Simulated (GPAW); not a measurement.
**Near-edge structure at the F K edge of NaMgF3 (Pm-3m)**

What does one-electron theory with a core hole give for the F K edge of NaMgF3 (Pm-3m)?

Program: GPAW 26.7.0. Level of theory: X-ray absorption from dipole matrix elements to empty bands, plane-wave PAW LDA. Results are calculated unless marked as measured.

Report form: the programs' logs are mostly left out.

### 1. The structure

Symmetry: Pm-3m, No. 221, cubic system. Conventional cell: a = 3.951 Å, b = 3.951 Å, c = 3.951 Å, α = 90.00°, β = 90.00°, γ = 90.00°. Mg has 6 F at 1.98 Å nearest. Nearest to Na lie 12 F at 2.79 Å. F has 2 Mg at 1.98 Å and 4 Na at 2.79 Å nearest. Farther neighbours and most contacts between anions are not listed.

As a file:

```
Mg Na F
1.0
     3.95084    0.00000    0.00000
     0.00000    3.95084    0.00000
     0.00000    0.00000    3.95084
Mg Na F
1 1 3
Cartesian
  1.9754 1.9754 1.9754
  0.0000 0.0000 0.0000
  0.0000 1.9754 1.9754
  1.9754 0.0000 1.9754
  1.9754 1.9754 0.0000
```

### 2. The field without a hole

A plain self-consistent run shows whether there is a gap, which decides the set-up of the core-hole run.

scf.py

```python
import numpy as np
from ase import Atoms
from ase.parallel import parprint, paropen
from gpaw import GPAW, PW, FermiDirac, Mixer, MixerDif, setup_paths
from gpaw.test import gen
setup_paths.insert(0, '.')
gen('F', name='nch1s', xcname='LDA', corehole=(1, 0, 0), write_xml=True)
from gpaw.mpi import world
world.barrier()

atoms = Atoms('MgNaF3',
    cell=[[3.950839, 0, 0],
     [0, 3.950839, 0],
     [0, 0, 3.950839]],
    scaled_positions=[[0.5, 0.5, 0.5],
     [0, 0, 0],
     [0, 0.5, 0.5],
     [0.5, 0, 0.5],
     [0.5, 0.5, 0]],
    pbc=True)
atoms.calc = calc = GPAW(legacy_gpaw=True, mode=PW(500, force_complex_dtype=True), xc='LDA', setups={2: 'nch1s'},
    kpts={'size': (6, 6, 6), 'gamma': True}, occupations=FermiDirac(0.05),
    charge=0, mixer=Mixer(0.1, 5, 50), maxiter=150,
    convergence={'density': 0.0001, 'eigenstates': 1e-6}, txt='scf.txt')
energy = atoms.get_potential_energy() + calc.get_reference_energy()
ef = calc.get_fermi_level()
out = dict(energy=energy, fermi=ef, forces=atoms.get_forces().tolist())
parprint(f'all-electron energy {energy:.4f} eV, Fermi level {ef:.4f} eV')
ev = np.array([[calc.get_eigenvalues(k, s) for k in range(len(calc.get_ibz_k_points()))] for s in range(calc.get_number_of_spins())])
out['homo'], out['lumo'], out['counts'] = ev[ev < ef].max(), ev[ev > ef].min(), sorted(set((ev < ef).sum((0, 2)).tolist()))
out['filled'] = (ev[:, 0] < ef).sum(1).tolist()
import json
with paropen('out.json', 'w') as f:
    json.dump(out, f)
```

The run is started by

```console
$ OMP_NUM_THREADS=1 mpirun -n 4 gpaw python scf.py
```

The job ended after 7.7 s (4 MPI ranks of Intel Xeon Platinum 8488C (Sapphire Rapids), shared host; peak memory 0.19 GiB).

The mesh shows a gap of 5.62 eV, so the hole is first treated in a charged cell, without the excited electron.

### 3. Spectrum without a core hole, F atom 3

This cheap baseline ignores the attraction of the hole: it shows the absorber's empty states as they are in the ground state. The data set with a hole of occupation 0 only carries the core orbital.

The absorber has 2 Mg at 1.98 Å (linear, site symmetry 4/mmm).

xas.py

```python
import numpy as np
from ase import Atoms
from ase.parallel import parprint, paropen
from gpaw import GPAW, PW, FermiDirac, Mixer, MixerDif, setup_paths
from gpaw.test import gen
setup_paths.insert(0, '.')
gen('F', name='nch1s', xcname='LDA', corehole=(1, 0, 0), write_xml=True)
from gpaw.mpi import world
world.barrier()

atoms = Atoms('MgNaF3',
    cell=[[3.950839, 0, 0],
     [0, 3.950839, 0],
     [0, 0, 3.950839]],
    scaled_positions=[[0.5, 0.5, 0.5],
     [0, 0, 0],
     [0, 0.5, 0.5],
     [0.5, 0, 0.5],
     [0.5, 0.5, 0]],
    pbc=True)
atoms.calc = calc = GPAW(legacy_gpaw=True, mode=PW(500, force_complex_dtype=True), xc='LDA', setups={2: 'nch1s'},
    kpts={'size': (6, 6, 6), 'gamma': True}, occupations=FermiDirac(0.02),
    charge=0, mixer=Mixer(0.1, 5, 50), maxiter=150,
    convergence={'density': 0.0001, 'eigenstates': 1e-6}, txt='scf.txt')
energy = atoms.get_potential_energy() + calc.get_reference_energy()
ef = calc.get_fermi_level()
out = dict(energy=energy, fermi=ef, forces=atoms.get_forces().tolist())
parprint(f'all-electron energy {energy:.4f} eV, Fermi level {ef:.4f} eV')
ev = np.array([[calc.get_eigenvalues(k, s) for k in range(len(calc.get_ibz_k_points()))] for s in range(calc.get_number_of_spins())])
out['homo'], out['lumo'], out['counts'] = ev[ev < ef].max(), ev[ev > ef].min(), sorted(set((ev < ef).sum((0, 2)).tolist()))
out['filled'] = (ev[:, 0] < ef).sum(1).tolist()

from ase.units import Ha
from gpaw.xas import dipole_matrix_elements
nb = int(calc.get_number_of_electrons() / 2) + 40
top, nb = nb, nb + 8 + nb // 12
nscf = calc.fixed_density(kpts={'size': (6, 6, 6), 'gamma': True}, nbands=nb,
    convergence={'bands': top, 'eigenstates': 5e-3}, maxiter=60, txt='nscf.txt')
cell = atoms.cell.array
ops = [cell.T @ U.T @ np.linalg.inv(cell.T) for U in nscf.wfs.kd.symmetry.op_scc]
filled = [19]  # bands filled in the ground state, by spin
E = np.arange(-25, 34, 0.1)
fwhm = np.interp(E, [4, 25], [0.9, 3.5])
Y, X, zero, highest = 0, 0, 1e9, 1e9
for spin in range(nscf.get_number_of_spins()):
    wfs = nscf.wfs
    mine = wfs.bd.get_slice()  # this rank's bands
    A = dipole_matrix_elements(wfs.setups[2])
    eps = np.zeros((wfs.kd.nibzkpts, nb))
    d = np.zeros((3, A.shape[1], wfs.kd.nibzkpts, nb), complex)
    for kpt in wfs.kpt_u:
        if kpt.s == spin and 2 in kpt.P_ani:
            eps[kpt.k, mine] = kpt.eps_n * Ha
            d[:, :, kpt.k, mine] = (kpt.weight * wfs.nspins / 2) ** 0.5 * np.inner(A, kpt.P_ani[2])
    world.sum(eps)
    world.sum(d)
    T = np.einsum('amkn,bmkn->abkn', d, d.conj()).real
    T = sum(np.einsum('ai,ijkn,bj->abkn', R, T, R) for R in ops) / len(ops)
    empty = np.ones_like(eps, bool) & (np.arange(nb) >= filled[spin])
    zero, highest = min(zero, eps[empty].min()), min(highest, eps[:, top - 1].min())
    lines = [(eps, T, empty)] if spin == 0 else lines + [(eps, T, empty)]
for eps, T, empty in lines:
    f = np.einsum('aakn->akn', T).reshape(3, -1)
    x = eps.ravel() - zero
    w = np.interp(x, E, fwhm) / 2.35482
    g = np.exp(-0.5 * ((E[:, None] - x) / w) ** 2) / (w * (2 * np.pi) ** 0.5)
    Y = Y + (f * empty.ravel()) @ g.T
    X = X + (f * ~empty.ravel()) @ g.T
out.update(E=E.round(2).tolist(), xas=Y.tolist(), xes=X.tolist(), zero=zero, valid=highest - zero, nk=len(eps), nb=nb)
for i in range(0, len(E), 10):
    parprint(f'{E[i]:7.2f}', *(f'{v:10.3e}' for v in Y[:, i]))
import json
with paropen('out.json', 'w') as f:
    json.dump(out, f)
```

The run is started by

```console
$ OMP_NUM_THREADS=1 mpirun -n 4 gpaw python xas.py
```

The job ended after 16 s (4 MPI ranks; peak memory 0.25 GiB; 61 s of CPU time).

The F K spectrum, F atom 3, no core hole (energy from the lowest empty level; intensity scaled to a mean of 1 over the first 20 eV):

| E (eV) | intensity |
| --- | --- |
| -2.0 | 0.00 |
| -1.5 | 0.00 |
| -1.0 | 0.00 |
| -0.5 | 0.00 |
| 0.0 | 0.01 |
| 0.5 | 0.05 |
| 1.0 | 0.10 |
| 1.5 | 0.19 |
| 2.0 | 0.36 |
| 2.5 | 0.41 |
| 3.0 | 0.65 |
| 3.5 | 0.81 |
| 4.0 | 0.82 |
| 4.5 | 0.75 |
| 5.0 | 0.92 |
| 5.5 | 1.10 |
| 6.0 | 1.12 |
| 6.5 | 1.12 |
| 7.0 | 1.38 |
| 7.5 | 1.74 |
| 8.0 | 1.91 |
| 8.5 | 1.98 |
| 9.0 | 2.01 |
| 9.5 | 2.06 |
| 10.0 | 2.25 |
| 10.5 | 2.40 |
| 11.0 | 2.17 |
| 11.5 | 1.59 |
| 12.0 | 1.02 |
| 12.5 | 0.69 |
| 13.0 | 0.53 |
| 13.5 | 0.43 |
| 14.0 | 0.38 |
| 14.5 | 0.37 |
| 15.0 | 0.42 |
| 15.5 | 0.52 |
| 16.0 | 0.64 |
| 16.5 | 0.76 |
| 17.0 | 0.86 |
| 17.5 | 0.94 |
| 18.0 | 0.99 |
| 18.5 | 1.02 |
| 19.0 | 1.01 |
| 19.5 | 0.96 |
| 20.0 | 0.88 |
| 20.5 | 0.80 |
| 21.0 | 0.73 |
| 21.5 | 0.67 |
| 22.0 | 0.65 |
| 22.5 | 0.65 |
| 23.0 | 0.66 |
| 23.5 | 0.69 |
| 24.0 | 0.72 |
| 24.5 | 0.75 |
| 25.0 | 0.76 |
| 25.5 | 0.76 |
| 26.0 | 0.75 |
| 26.5 | 0.75 |
| 27.0 | 0.74 |
| 27.5 | 0.73 |
| 28.0 | 0.73 |
| 28.5 | 0.74 |
| 29.0 | 0.75 |
| 29.5 | 0.78 |
| 30.0 | 0.83 |
| 30.5 | 0.89 |
| 31.0 | 0.96 |
| 31.5 | 1.04 |
| 32.0 | 1.13 |

Main maxima below 24 eV (height): 3.8 eV (0.84), 10.5 eV (2.40) and 18.6 eV (1.03). A K edge sees empty p states on the absorber.

The same matrix elements for filled bands give the F K emission of F atom 3 (ground-state approximation; energy from the lowest empty level, largest value 1):

| E (eV) | emission |
| --- | --- |
| -24.00 | 0.00 |
| -23.25 | 0.00 |
| -22.50 | 0.00 |
| -21.75 | 0.00 |
| -21.00 | 0.00 |
| -20.25 | 0.00 |
| -19.50 | 0.00 |
| -18.75 | 0.00 |
| -18.00 | 0.00 |
| -17.25 | 0.00 |
| -16.50 | 0.00 |
| -15.75 | 0.00 |
| -15.00 | 0.00 |
| -14.25 | 0.00 |
| -13.50 | 0.00 |
| -12.75 | 0.00 |
| -12.00 | 0.00 |
| -11.25 | 0.00 |
| -10.50 | 0.00 |
| -9.75 | 0.03 |
| -9.00 | 0.15 |
| -8.25 | 0.38 |
| -7.50 | 0.70 |
| -6.75 | 0.84 |
| -6.00 | 0.90 |
| -5.25 | 0.14 |
| -4.50 | 0.00 |
| -3.75 | 0.00 |
| -3.00 | 0.00 |
| -2.25 | 0.00 |
| -1.50 | 0.00 |
| -0.75 | 0.00 |
| 0.00 | 0.00 |
| 0.75 | 0.00 |
| 1.50 | 0.00 |
| 2.25 | 0.00 |
| 3.00 | 0.00 |

Emission maxima: -6.2 eV (1.00).

### 4. Reference energy of the supercell

The photon energy needs a difference of total energies, so the cell and mesh of the coming hole run are first run without a hole.

scf.py: that of step 2 with these lines changed.

```diff
@@ -10,14 +10,19 @@
 
-atoms = Atoms('MgNaF3',
-    cell=[[3.950839, 0, 0],
-     [0, 3.950839, 0],
-     [0, 0, 3.950839]],
-    scaled_positions=[[0.5, 0.5, 0.5],
+atoms = Atoms('Mg2Na2F6',
+    cell=[[3.950839, 0, 3.950839],
+     [0, 3.950839, 3.950839],
+     [-3.950839, 0, 3.950839]],
+    scaled_positions=[[0.25, 0.5, 0.75],
+     [0.75, 0.5, 0.25],
      [0, 0, 0],
+     [0.5, 0, 0.5],
+     [0, 0.5, 0],
+     [0.5, 0.5, 0.5],
+     [0.5, 0, 0],
+     [0, 0, 0.5],
      [0, 0.5, 0.5],
-     [0.5, 0, 0.5],
      [0.5, 0.5, 0]],
     pbc=True)
-atoms.calc = calc = GPAW(legacy_gpaw=True, mode=PW(500, force_complex_dtype=True), xc='LDA', setups={2: 'nch1s'},
-    kpts={'size': (6, 6, 6), 'gamma': True}, occupations=FermiDirac(0.05),
+atoms.calc = calc = GPAW(legacy_gpaw=True, mode=PW(500, force_complex_dtype=True), xc='LDA', setups={4: 'nch1s'},
+    kpts={'size': (5, 5, 5), 'gamma': True}, occupations=FermiDirac(0.02),
     charge=0, mixer=Mixer(0.1, 5, 50), maxiter=150,
```

The run is started by

```console
$ OMP_NUM_THREADS=1 mpirun -n 4 gpaw python scf.py
```

Run time: 20 s. Hardware: 4 MPI ranks; peak memory 0.26 GiB; 78 s of CPU time.

Reference energy: -35897.689 eV with the cores included.

### 5. Spectrum with FCH, F atom 3

The holes are 5.6 Å apart. In GPAW the data set carries the hole's charge, so charge=0 means a charged cell and charge=-1 a neutral one. The excited electron is left out and a uniform background balances the charge. After the field has converged, empty bands are computed with the density fixed and the dipole matrix elements are summed.

xas.py: that of step 3 with these lines changed.

```diff
@@ -6,3 +6,3 @@
 setup_paths.insert(0, '.')
-gen('F', name='nch1s', xcname='LDA', corehole=(1, 0, 0), write_xml=True)
+gen('F', name='fch1s', xcname='LDA', corehole=(1, 0, 1), write_xml=True)
 from gpaw.mpi import world
@@ -10,14 +10,19 @@
 
-atoms = Atoms('MgNaF3',
-    cell=[[3.950839, 0, 0],
-     [0, 3.950839, 0],
-     [0, 0, 3.950839]],
-    scaled_positions=[[0.5, 0.5, 0.5],
+atoms = Atoms('Mg2Na2F6',
+    cell=[[3.950839, 0, 3.950839],
+     [0, 3.950839, 3.950839],
+     [-3.950839, 0, 3.950839]],
+    scaled_positions=[[0.25, 0.5, 0.75],
+     [0.75, 0.5, 0.25],
      [0, 0, 0],
+     [0.5, 0, 0.5],
+     [0, 0.5, 0],
+     [0.5, 0.5, 0.5],
+     [0.5, 0, 0],
+     [0, 0, 0.5],
      [0, 0.5, 0.5],
-     [0.5, 0, 0.5],
      [0.5, 0.5, 0]],
     pbc=True)
-atoms.calc = calc = GPAW(legacy_gpaw=True, mode=PW(500, force_complex_dtype=True), xc='LDA', setups={2: 'nch1s'},
-    kpts={'size': (6, 6, 6), 'gamma': True}, occupations=FermiDirac(0.02),
+atoms.calc = calc = GPAW(legacy_gpaw=True, mode=PW(500, force_complex_dtype=True), xc='LDA', setups={4: 'fch1s'},
+    kpts={'size': (5, 5, 5), 'gamma': True}, occupations=FermiDirac(0.02),
     charge=0, mixer=Mixer(0.1, 5, 50), maxiter=150,
@@ -34,3 +39,3 @@
 from gpaw.xas import dipole_matrix_elements
-nb = int(calc.get_number_of_electrons() / 2) + 40
+nb = int(calc.get_number_of_electrons() / 2) + 76
 top, nb = nb, nb + 8 + nb // 12
@@ -40,4 +45,4 @@
 ops = [cell.T @ U.T @ np.linalg.inv(cell.T) for U in nscf.wfs.kd.symmetry.op_scc]
-filled = [19]  # bands filled in the ground state, by spin
-E = np.arange(-25, 34, 0.1)
+filled = [38]  # bands filled in the ground state, by spin
+E = np.arange(-6, 34, 0.1)
 fwhm = np.interp(E, [4, 25], [0.9, 3.5])
@@ -47,3 +52,3 @@
     mine = wfs.bd.get_slice()  # this rank's bands
-    A = dipole_matrix_elements(wfs.setups[2])
+    A = dipole_matrix_elements(wfs.setups[4])
     eps = np.zeros((wfs.kd.nibzkpts, nb))
@@ -51,5 +56,5 @@
     for kpt in wfs.kpt_u:
-        if kpt.s == spin and 2 in kpt.P_ani:
+        if kpt.s == spin and 4 in kpt.P_ani:
             eps[kpt.k, mine] = kpt.eps_n * Ha
-            d[:, :, kpt.k, mine] = (kpt.weight * wfs.nspins / 2) ** 0.5 * np.inner(A, kpt.P_ani[2])
+            d[:, :, kpt.k, mine] = (kpt.weight * wfs.nspins / 2) ** 0.5 * np.inner(A, kpt.P_ani[4])
     world.sum(eps)
```

The run is started by

```console
$ OMP_NUM_THREADS=1 mpirun -n 4 gpaw python xas.py
```

Run time: 63 s. Hardware: 4 MPI ranks; peak memory 0.41 GiB.

The F K spectrum, F atom 3, full core hole (charged cell) (energy from the lowest empty level; intensity scaled to a mean of 1 over the first 20 eV):

| E (eV) | intensity |
| --- | --- |
| -2.0 | 0.00 |
| -1.5 | 0.00 |
| -1.0 | 0.00 |
| -0.5 | 0.00 |
| 0.0 | 0.01 |
| 0.5 | 0.03 |
| 1.0 | 0.09 |
| 1.5 | 0.16 |
| 2.0 | 0.24 |
| 2.5 | 0.37 |
| 3.0 | 0.73 |
| 3.5 | 1.08 |
| 4.0 | 1.48 |
| 4.5 | 1.65 |
| 5.0 | 1.71 |
| 5.5 | 1.66 |
| 6.0 | 1.64 |
| 6.5 | 1.80 |
| 7.0 | 2.14 |
| 7.5 | 2.36 |
| 8.0 | 2.31 |
| 8.5 | 1.96 |
| 9.0 | 1.54 |
| 9.5 | 1.38 |
| 10.0 | 1.36 |
| 10.5 | 1.23 |
| 11.0 | 0.97 |
| 11.5 | 0.69 |
| 12.0 | 0.48 |
| 12.5 | 0.36 |
| 13.0 | 0.31 |
| 13.5 | 0.29 |
| 14.0 | 0.30 |
| 14.5 | 0.35 |
| 15.0 | 0.44 |
| 15.5 | 0.57 |
| 16.0 | 0.72 |
| 16.5 | 0.86 |
| 17.0 | 0.97 |
| 17.5 | 1.05 |
| 18.0 | 1.08 |
| 18.5 | 1.08 |
| 19.0 | 1.03 |
| 19.5 | 0.96 |
| 20.0 | 0.87 |
| 20.5 | 0.80 |
| 21.0 | 0.74 |
| 21.5 | 0.72 |
| 22.0 | 0.71 |
| 22.5 | 0.73 |
| 23.0 | 0.76 |
| 23.5 | 0.80 |
| 24.0 | 0.83 |
| 24.5 | 0.86 |
| 25.0 | 0.87 |
| 25.5 | 0.88 |
| 26.0 | 0.87 |
| 26.5 | 0.87 |
| 27.0 | 0.88 |
| 27.5 | 0.91 |
| 28.0 | 0.95 |
| 28.5 | 1.02 |
| 29.0 | 1.10 |
| 29.5 | 1.19 |
| 30.0 | 1.28 |
| 30.5 | 1.35 |
| 31.0 | 1.41 |
| 31.5 | 1.44 |
| 32.0 | 1.44 |

Main maxima below 24 eV (height): 5.0 eV (1.71), 7.7 eV (2.38) and 18.2 eV (1.09). 

The hole costs E(hole) − E(ground) = 685.58 eV, and the lowest empty level of the hole cell on the spectrum's mesh lies at 4.28 eV, which puts the zero at 689.86 eV. One term is added: -9.89 eV, since the hole is spin-paired here and a spin-polarised one costs that much less in the free atom (computed apart). The photon energy is then 679.97 eV. The functional and the charged cell's background leave an error in such absolute values: in the free atom LDA prices this hole 4.7 eV below PBE (computed apart), and PBE is itself good to a few eV.

### 6. Excitation energy, F atom 3

With the excited electron kept in the cell the system stays neutral, and the energy difference is an excitation energy by itself. In a small cell that electron takes up a good share of the lowest empty band, or all of one, which shifts the value from the true onset.

Changed against the first core-hole run: core hole to XCH, with the smearing that suits a partly filled band.

scf.py: that of step 4 with these lines changed.

```diff
@@ -6,3 +6,3 @@
 setup_paths.insert(0, '.')
-gen('F', name='nch1s', xcname='LDA', corehole=(1, 0, 0), write_xml=True)
+gen('F', name='fch1s', xcname='LDA', corehole=(1, 0, 1), write_xml=True)
 from gpaw.mpi import world
@@ -25,5 +25,5 @@
     pbc=True)
-atoms.calc = calc = GPAW(legacy_gpaw=True, mode=PW(500, force_complex_dtype=True), xc='LDA', setups={4: 'nch1s'},
-    kpts={'size': (5, 5, 5), 'gamma': True}, occupations=FermiDirac(0.02),
-    charge=0, mixer=Mixer(0.1, 5, 50), maxiter=150,
+atoms.calc = calc = GPAW(legacy_gpaw=True, mode=PW(500, force_complex_dtype=True), xc='LDA', setups={4: 'fch1s'},
+    kpts={'size': (5, 5, 5), 'gamma': True}, occupations=FermiDirac(0.04),
+    charge=-1, mixer=Mixer(0.1, 5, 50), maxiter=150,
     convergence={'density': 0.0001, 'eigenstates': 1e-6}, txt='scf.txt')
```

The run is started by

```console
$ OMP_NUM_THREADS=1 mpirun -n 4 gpaw python scf.py
```

It took 20 s on 4 MPI ranks; peak memory 0.26 GiB; 77 s of CPU time.

The total-energy difference is 690.98 eV. With the free-atom term of -9.89 eV for this edge, the photon energy is 681.09 eV.

### 7. Cell without a hole, the energy reference

The cell changes for the next run, so it gets a reference energy of its own.

scf.py

```python
import numpy as np
from ase import Atoms
from ase.parallel import parprint, paropen
from gpaw import GPAW, PW, FermiDirac, Mixer, MixerDif, setup_paths
from gpaw.test import gen
setup_paths.insert(0, '.')
gen('F', name='nch1s', xcname='LDA', corehole=(1, 0, 0), write_xml=True)
from gpaw.mpi import world
world.barrier()

atoms = Atoms('MgNaF3',
    cell=[[3.950839, 0, 0],
     [0, 3.950839, 0],
     [0, 0, 3.950839]],
    scaled_positions=[[0.5, 0.5, 0.5],
     [0, 0, 0],
     [0, 0.5, 0.5],
     [0.5, 0, 0.5],
     [0.5, 0.5, 0]],
    pbc=True)
atoms.calc = calc = GPAW(legacy_gpaw=True, mode=PW(500, force_complex_dtype=True), xc='LDA', setups={2: 'nch1s'},
    kpts={'size': (5, 5, 5), 'gamma': True}, occupations=FermiDirac(0.02),
    charge=0, mixer=Mixer(0.1, 5, 50), maxiter=150,
    convergence={'density': 0.0001, 'eigenstates': 1e-6}, txt='scf.txt')
energy = atoms.get_potential_energy() + calc.get_reference_energy()
ef = calc.get_fermi_level()
out = dict(energy=energy, fermi=ef, forces=atoms.get_forces().tolist())
parprint(f'all-electron energy {energy:.4f} eV, Fermi level {ef:.4f} eV')
ev = np.array([[calc.get_eigenvalues(k, s) for k in range(len(calc.get_ibz_k_points()))] for s in range(calc.get_number_of_spins())])
out['homo'], out['lumo'], out['counts'] = ev[ev < ef].max(), ev[ev > ef].min(), sorted(set((ev < ef).sum((0, 2)).tolist()))
out['filled'] = (ev[:, 0] < ef).sum(1).tolist()
import json
with paropen('out.json', 'w') as f:
    json.dump(out, f)
```

It took 5.5 s on 4 MPI ranks; peak memory 0.19 GiB.

### 8. Spectrum with FCH, F atom 3

A smaller cell brings the holes closer; here they are 4.0 Å apart.

Changed against the first core-hole run: supercell atoms from 10 to 5.

xas.py: that of step 5 with these lines changed.

```diff
@@ -10,18 +10,13 @@
 
-atoms = Atoms('Mg2Na2F6',
-    cell=[[3.950839, 0, 3.950839],
-     [0, 3.950839, 3.950839],
-     [-3.950839, 0, 3.950839]],
-    scaled_positions=[[0.25, 0.5, 0.75],
-     [0.75, 0.5, 0.25],
+atoms = Atoms('MgNaF3',
+    cell=[[3.950839, 0, 0],
+     [0, 3.950839, 0],
+     [0, 0, 3.950839]],
+    scaled_positions=[[0.5, 0.5, 0.5],
      [0, 0, 0],
+     [0, 0.5, 0.5],
      [0.5, 0, 0.5],
-     [0, 0.5, 0],
-     [0.5, 0.5, 0.5],
-     [0.5, 0, 0],
-     [0, 0, 0.5],
-     [0, 0.5, 0.5],
      [0.5, 0.5, 0]],
     pbc=True)
-atoms.calc = calc = GPAW(legacy_gpaw=True, mode=PW(500, force_complex_dtype=True), xc='LDA', setups={4: 'fch1s'},
+atoms.calc = calc = GPAW(legacy_gpaw=True, mode=PW(500, force_complex_dtype=True), xc='LDA', setups={2: 'fch1s'},
     kpts={'size': (5, 5, 5), 'gamma': True}, occupations=FermiDirac(0.02),
@@ -39,3 +34,3 @@
 from gpaw.xas import dipole_matrix_elements
-nb = int(calc.get_number_of_electrons() / 2) + 76
+nb = int(calc.get_number_of_electrons() / 2) + 40
 top, nb = nb, nb + 8 + nb // 12
@@ -45,3 +40,3 @@
 ops = [cell.T @ U.T @ np.linalg.inv(cell.T) for U in nscf.wfs.kd.symmetry.op_scc]
-filled = [38]  # bands filled in the ground state, by spin
+filled = [19]  # bands filled in the ground state, by spin
 E = np.arange(-6, 34, 0.1)
@@ -52,3 +47,3 @@
     mine = wfs.bd.get_slice()  # this rank's bands
-    A = dipole_matrix_elements(wfs.setups[4])
+    A = dipole_matrix_elements(wfs.setups[2])
     eps = np.zeros((wfs.kd.nibzkpts, nb))
@@ -56,5 +51,5 @@
     for kpt in wfs.kpt_u:
-        if kpt.s == spin and 4 in kpt.P_ani:
+        if kpt.s == spin and 2 in kpt.P_ani:
             eps[kpt.k, mine] = kpt.eps_n * Ha
-            d[:, :, kpt.k, mine] = (kpt.weight * wfs.nspins / 2) ** 0.5 * np.inner(A, kpt.P_ani[4])
+            d[:, :, kpt.k, mine] = (kpt.weight * wfs.nspins / 2) ** 0.5 * np.inner(A, kpt.P_ani[2])
     world.sum(eps)
```

The run is started by

```console
$ OMP_NUM_THREADS=1 mpirun -n 4 gpaw python xas.py
```

Elapsed: 14 s, on 4 MPI ranks; peak memory 0.24 GiB.

These settings depart from the first run's and aren't meant as converged.

Against the first run the r.m.s. difference is 29 %. The highest intensity below 16 eV goes from 7.7 eV (2.38) to 8.6 eV (2.96).

| E (eV) | first run | this run |
| --- | --- | --- |
| -2.0 | 0.00 | 0.00 |
| -0.5 | 0.00 | 0.00 |
| 1.0 | 0.09 | 0.08 |
| 2.5 | 0.37 | 0.35 |
| 4.0 | 1.48 | 0.92 |
| 5.5 | 1.66 | 1.17 |
| 7.0 | 2.14 | 1.94 |
| 8.5 | 1.96 | 2.94 |
| 10.0 | 1.36 | 1.58 |
| 11.5 | 0.69 | 0.65 |
| 13.0 | 0.31 | 0.40 |
| 14.5 | 0.35 | 0.41 |
| 16.0 | 0.72 | 0.68 |
| 17.5 | 1.05 | 0.96 |
| 19.0 | 1.03 | 1.07 |
| 20.5 | 0.80 | 0.87 |
| 22.0 | 0.71 | 0.80 |
| 23.5 | 0.80 | 0.84 |
| 25.0 | 0.87 | 0.84 |
| 26.5 | 0.87 | 0.83 |
| 28.0 | 0.95 | 0.95 |
| 29.5 | 1.19 | 1.18 |
| 31.0 | 1.41 | 1.41 |

(Continued in part 2 of 2.)

[Logs are printed without paths, hosts, clocks, repeated set-up lines and the standing remarks that a program may print on its own settings, such as how far it seeks lower states.]

[Hosts, paths, dates, database ids (printed as entryN), source tags and the programs' standing remarks are cut or masked in the printed files.]

[Lists of maxima count a maximum above −3 eV only where it reaches 4 % of the highest in the window and stands out from its surroundings by 2 % of it (1.5 % where it reaches 55 %); shoulders and weaker maxima are passed over, and of the rest the first, up to two pre-edge ones and the few strongest are named.]
